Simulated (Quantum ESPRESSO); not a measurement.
# Zr L₃ ELNES/XANES of ZrCl (P-3m1) from DFT, part 2 of 4

Aim: the near-edge shape at the Zr L₃ edge of ZrCl (P-3m1), and what the core hole does to it.

Quantum ESPRESSO 7.5; X-ray absorption near-edge structure, plane-wave PAW PBEsol, one-electron final states by a Lanczos continued fraction.

So far. Step 2 (The field without a hole): The mesh shows no gap, so the system is treated as a metal and the core electron is put at the Fermi level (neutral cell). Step 3 (Spectrum without a core hole, Zr atom 1): Main maxima below 30 eV (height): 3.6 eV (2.91) and 10.6 eV (0.78). At an L edge the dipole rule selects empty d (and weakly s) states on the absorber, and the strong line at the onset measures the empty part of its d band.

## 5. The atom with a core hole

Level of this step: all-electron atom with a core hole and its PAW potential, PBEsol, scalar-relativistic (Quantum ESPRESSO).

The frozen core must hold the hole, so the absorber gets a data set of its own.

File Zr.pbesol-spn-kjpaw-2pch.ld1.in:

```
&input
   title='Zr', zed=40., rel=1, iswitch=3, dft='PBESOL',
   config='1s2 2s2 2p5 3s2 3p6 3d10 4s2 4p6 5s2 5p0 4d3'
/
&inputp
   file_pseudopw='Zr.pbesol-spn-kjpaw-2pch.UPF', author='',
   lpaw=.true.,
   pseudotype=3,
   lloc=-1,
   rcloc=1.5,
   which_augfun='PSQ',
   rmatch_augfun_nc=.true.,
   nlcc=.true.,
   new_core_ps=.true.,
   rcore=1.2,
   tm=.true.,
   zval=13,
   lgipaw_reconstruction=.true., use_paw_as_gipaw=.true.
/
6
4S  1  0  2.00  0.00  1.08  1.30  0.0
5S  2  0  2.00  0.00  1.08  1.30  0.0
4P  2  1  6.00  0.00  1.08  1.50  0.0
5P  3  1  0.00  0.00  1.08  1.50  0.0
4D  3  2  3.00  0.00  1.08  1.60  0.0
4D  3  2  0.00  0.50  1.08  1.60  0.0
```

The run is started by

```bash
$ ld1.x < Zr.pbesol-spn-kjpaw-2pch.ld1.in > Zr.pbesol-spn-kjpaw-2pch.ld1.out
```

The program printed:

```text
     [... banner and references ...]
PAW data will be used for GIPAW calculation
     --------------------------- All-electron run ----------------------------

     Zr
     scalar relativistic calculation

     atomic number is 40.00
     dft =PBESOL   lsd =0 sic =0 latt =0  beta=0.20 tr2=1.0E-14
     Exchange-correlation= PBESOL
                           (   1   4  10   8   0   0   0)
     mesh =1225 r(mesh) = 100.59681 a.u. xmin = -7.00 dx = 0.01250
     1 Ry =  13.60569312 eV, c = 137.03599908

     n l     nl                  e(Ry)          e(Ha)          e(eV)
     1 0     1S 1( 2.00)     -1319.8062      -659.9031    -17956.8776
     2 0     2S 1( 2.00)      -187.4319       -93.7160     -2550.1415
     2 1     2P 1( 5.00)      -168.6050       -84.3025     -2293.9875
[...]
3 2     3D 1(10.00)       -14.8075        -7.4037      -201.4660
[...]
final scf error:  7.9E-15 reached in  30 iterations

     Etot =   -7028.193078 Ry,   -3514.096539 Ha,  -95623.438233 eV

     Ekin =    7227.933052 Ry,    3613.966526 Ha,   98341.039013 eV
     Encl =  -16888.896911 Ry,   -8444.448456 Ha, -229785.148558 eV
     Eh   =    2849.045932 Ry,    1424.522966 Ha,   38763.244641 eV
     Exc  =    -216.275151 Ry,    -108.137575 Ha,   -2942.573329 eV

     normalization and overlap integrals

     s(1S/1S) =  1.000000  <r> =   0.0371  <r2> =    0.0019  r(max) =   0.0241
     s(1S/2S) = -0.008178
     s(1S/3S) = -0.003299
     s(1S/4S) = -0.001329
[...]
s(2S/2S) =  1.000000  <r> =   0.1614  <r2> =    0.0307  r(max) =   0.1368
[...]
s(2P/2P) =  1.000000  <r> =   0.1403  <r2> =    0.0240  r(max) =   0.1093
     s(2P/3P) = -0.001636
     s(2P/4P) = -0.000578
     s(2P/5P) = -0.000133
[...]
Encl =  -16888.896911 Ry,   -8444.448456 Ha, -229785.148558 eV
     Eh   =    2849.045932 Ry,    1424.522966 Ha,   38763.244641 eV
     Exc  =    -216.275151 Ry,    -108.137575 Ha,   -2942.573329 eV

     normalization and overlap integrals

[...]
s(3S/5S) = -0.000148
[...]
s(3P/5P) = -0.000092
     s(3D/3D) =  1.000000  <r> =   0.4327  <r2> =    0.2256  r(max) =   0.3366
     s(3D/4D) = -0.000214
     s(4S/4S) =  1.000000  <r> =   1.1701  <r2> =    1.5528  r(max) =   1.0498
     s(4S/5S) = -0.000082
     s(4P/4P) =  1.000000  <r> =   1.3046  <r2> =    1.9534  r(max) =   1.1316
     s(4P/5P) = -0.000049
     s(5S/5S) =  1.000000  <r> =   3.5892  <r2> =   14.7292  r(max) =   3.0378
     s(5P/5P) =  1.000000  <r> =   4.9631  <r2> =   28.8232  r(max) =   3.9496
     s(4D/4D) =  1.000000  <r> =   2.0171  <r2> =    5.0489  r(max) =   1.4530

     ------------------------ End of All-electron run ------------------------

     ---------------------- Testing the pseudopotential ----------------------

     Zr
     scalar relativistic calculation

     atomic number is 40.00   valence charge is 13.00
     dft = SLA  PW   PSX  PSC   lsd =0 sic =0 latt =0  beta=0.20 tr2=1.0E-14
     mesh =1225 r(mesh) = 100.59681 xmin = -7.00 dx = 0.01250

     n l     nl             e AE (Ry)        e PS (Ry)    De AE-PS (Ry)
[...]
3 1     5P   1( 0.00)       -0.10600       -0.10599       -0.00000
     3 2     4D   1( 3.00)       -0.36226       -0.36224       -0.00002

     eps = 7.9E-15  iter = 11

     Etot =   -7028.193078 Ry,   -3514.096539 Ha,  -95623.438233 eV
     Etotps =  -312.104598 Ry,    -156.052299 Ha,   -4246.399385 eV

     Ekin =     161.141456 Ry,      80.570728 Ha,    2192.441206 eV
     Encl =    -347.487445 Ry,    -173.743723 Ha,   -4727.807541 eV
     Ehrt =      90.516744 Ry,      45.258372 Ha,    1231.543042 eV
     Ecxc =    -216.275354 Ry,    -108.137677 Ha,   -2942.576091 eV
     (Ecc =      -3.556297 Ry,      -1.778149 Ha,     -48.385889 eV)

     ---------------------- End of pseudopotential test ----------------------
```

Run time: 0.78 s. Hardware: 1 MPI rank of Arm Neoverse V2, shared host; peak memory 0.13 GiB.

## 6. Supercell with XCH, Zr atom 1

The holes are 5.8 Å apart. The excited electron is kept in the cell, where it fills the lowest empty states and screens the hole.

File scf.in:

```
&control
   calculation='scf', prefix='x', pseudo_dir='../pp', outdir='tmp', tprnfor=.true.
/
&system
   ibrav=0, nat=12, ntyp=3, nbnd=71
   ecutwfc=46, ecutrho=350
   occupations='smearing', smearing='mv', degauss=0.015
/
&electrons
   conv_thr=1.2e-07, electron_maxstep=120
   mixing_beta=0.5
/
ATOMIC_SPECIES
Zr0 1.0 Zr.pbesol-spn-kjpaw-2pch.UPF
Zr 1.0 Zr.pbesol-spn-kjpaw.UPF
Cl 1.0 Cl.pbesol-nl-kjpaw.UPF
CELL_PARAMETERS angstrom
  5.02081657 2.89876980 0.00000000
  0.00000000 -5.79753960 0.00000000
  0.00000000 0.00000000 -9.56814730
ATOMIC_POSITIONS crystal
Zr0  0.00000000 0.66666667 0.63112519
Zr   0.33333333 0.33333333 0.63112519
Zr   0.66666667 0.00000000 0.63112519
Zr   0.33333333 0.00000000 0.36887481
Zr   0.66666667 0.66666667 0.36887481
Zr   0.00000000 0.33333333 0.36887481
Cl   0.00000000 0.66666667 0.18094830
Cl   0.33333333 0.33333333 0.18094830
Cl   0.66666667 0.00000000 0.18094830
Cl   0.33333333 0.00000000 0.81905170
Cl   0.66666667 0.66666667 0.81905170
Cl   0.00000000 0.33333333 0.81905170
K_POINTS automatic
5 5 3 0 0 0
```

The run is started by

```bash
$ OMP_NUM_THREADS=1 mpirun --oversubscribe --bind-to none -np 4 pw.x -nk 4 -in scf.in > scf.out
```

The program printed:

```text
     [... banner and references ...]
[banner, memory and clock lines left out]
using ibrav=0 with symmetry is DISCOURAGED, use correct ibrav instead

     G-vector sticks info

     bravais-lattice index     =            0
     lattice parameter (alat)  =      10.9558  a.u.
     unit-cell volume          =    1879.5009 (a.u.)^3
     number of atoms/cell      =           12
     number of atomic types    =            3
     number of electrons       =       115.00
     number of Kohn-Sham states=           71
     kinetic-energy cutoff     =      46.0000  Ry
     charge density cutoff     =     350.0000  Ry
     scf convergence threshold =      1.2E-07
     mixing beta               =       0.5000
     number of iterations used =            8  plain     mixing
     Exchange-correlation= SLA  PW   PSX  PSC
                           (   1   4  10   8   0   0   0)

     celldm(1)=  10.955762  celldm(2)=   0.000000  celldm(3)=   0.000000
     celldm(4)=   0.000000  celldm(5)=   0.000000  celldm(6)=   0.000000

     crystal axes: (cart. coord. in units of alat)
               a(1) = (   0.866025   0.500000   0.000000 )
               a(2) = (   0.000000  -1.000000   0.000000 )
               a(3) = (   0.000000   0.000000  -1.650381 )

     reciprocal axes: (cart. coord. in units 2 pi/alat)
               b(1) = (  1.154701  0.000000  0.000000 )
               b(2) = (  0.577350 -1.000000  0.000000 )
               b(3) = (  0.000000  0.000000 -0.605921 )

     PseudoPot. #1 for Zr:     Pseudo is Projector augmented-wave + core cor, Zval = 13.0

     PseudoPot. #2 for Zr:     Pseudo is Projector augmented-wave + core cor, Zval = 12.0

[...]
Davidson diagonalization with overlap
     ethr =  7.28E-10,  avg # of iterations =  1.8

     End of self-consistent calculation

          k = 0.0000 0.0000 0.0000 (  9909 PWs)   bands (ev):

   -43.8675 -39.5559 -39.4947 -39.4853 -39.4406 -39.4406 -21.0361 -20.9655
   -20.9655 -17.8811 -17.7841 -17.7774 -17.7774 -17.6693 -17.6319 -17.6319
   -17.5070 -17.5070 -17.4732 -17.4643 -17.4174 -17.4174 -17.2838 -17.2838
[...]
6.9849   8.1039   8.1210   8.1210   8.6613   8.6613   8.7588   8.8202
     9.9584   9.9584   9.9875  10.3490  10.3490  10.4297  10.4297  10.5430
    10.5430  11.8619  11.8620  12.2243  12.5315  12.5316  12.7128

     [... bands of 11 further k-points ...]

     the Fermi energy is     9.5488 ev

!    total energy              =   -2296.91049592 Ry
     total all-electron energy =    -48527.456660 Ry
     estimated scf accuracy    <       0.00000005 Ry
     smearing contrib. (-TS)   =      -0.00343885 Ry
     internal energy E=F+TS    =   -2296.90705707 Ry

     The total energy is F=E-TS. E is the sum of the following terms:
     one-electron contribution =    -330.08747952 Ry
     hartree contribution      =     214.65898233 Ry
     xc contribution           =    -148.40602133 Ry
     ewald contribution        =    -516.52501716 Ry
     one-center paw contrib.   =   -1516.54752138 Ry

     convergence has been achieved in  12 iterations

     Forces acting on atoms (cartesian axes, Ry/au):

     atom    1 type  1   force =     0.00000000    0.00000000    0.00164617
     atom    2 type  2   force =     0.00000000    0.00000000   -0.02043083
     atom    3 type  2   force =    -0.00000000    0.00000000   -0.02043083
[...]
atom   11 type  3   force =     0.00662523    0.00382508    0.02613252
     atom   12 type  3   force =     0.00000000   -0.00765015    0.02613252

     Total force =     0.062112     Total SCF correction =     0.000649

     XML data file, charge density, pseudopotentials, collected wavefunctions
```

Wall time 68 s (4 MPI ranks); peak memory 0.42 GiB; 4.5 min of CPU time.

Energy with the hole: -660249.683 eV, cores included.

[end of part 2 of 4]

[Banner, clock and machine lines of the logs are left out without a mark of their own.]

[Logs are printed without paths, hosts, clocks, repeated set-up lines and the standing remarks that a program may print on its own settings, such as how far it seeks lower states.]

[Hosts, paths, dates, database ids (printed as entryN), source tags and the programs' standing remarks are cut or masked in the printed files.]

[Lists of maxima count a maximum above −3 eV only where it reaches 4 % of the highest in the window and stands out from its surroundings by 2 % of it (1.5 % where it reaches 55 %); shoulders and weaker maxima are passed over, and of the rest the first, up to two pre-edge ones and the few strongest are named.]
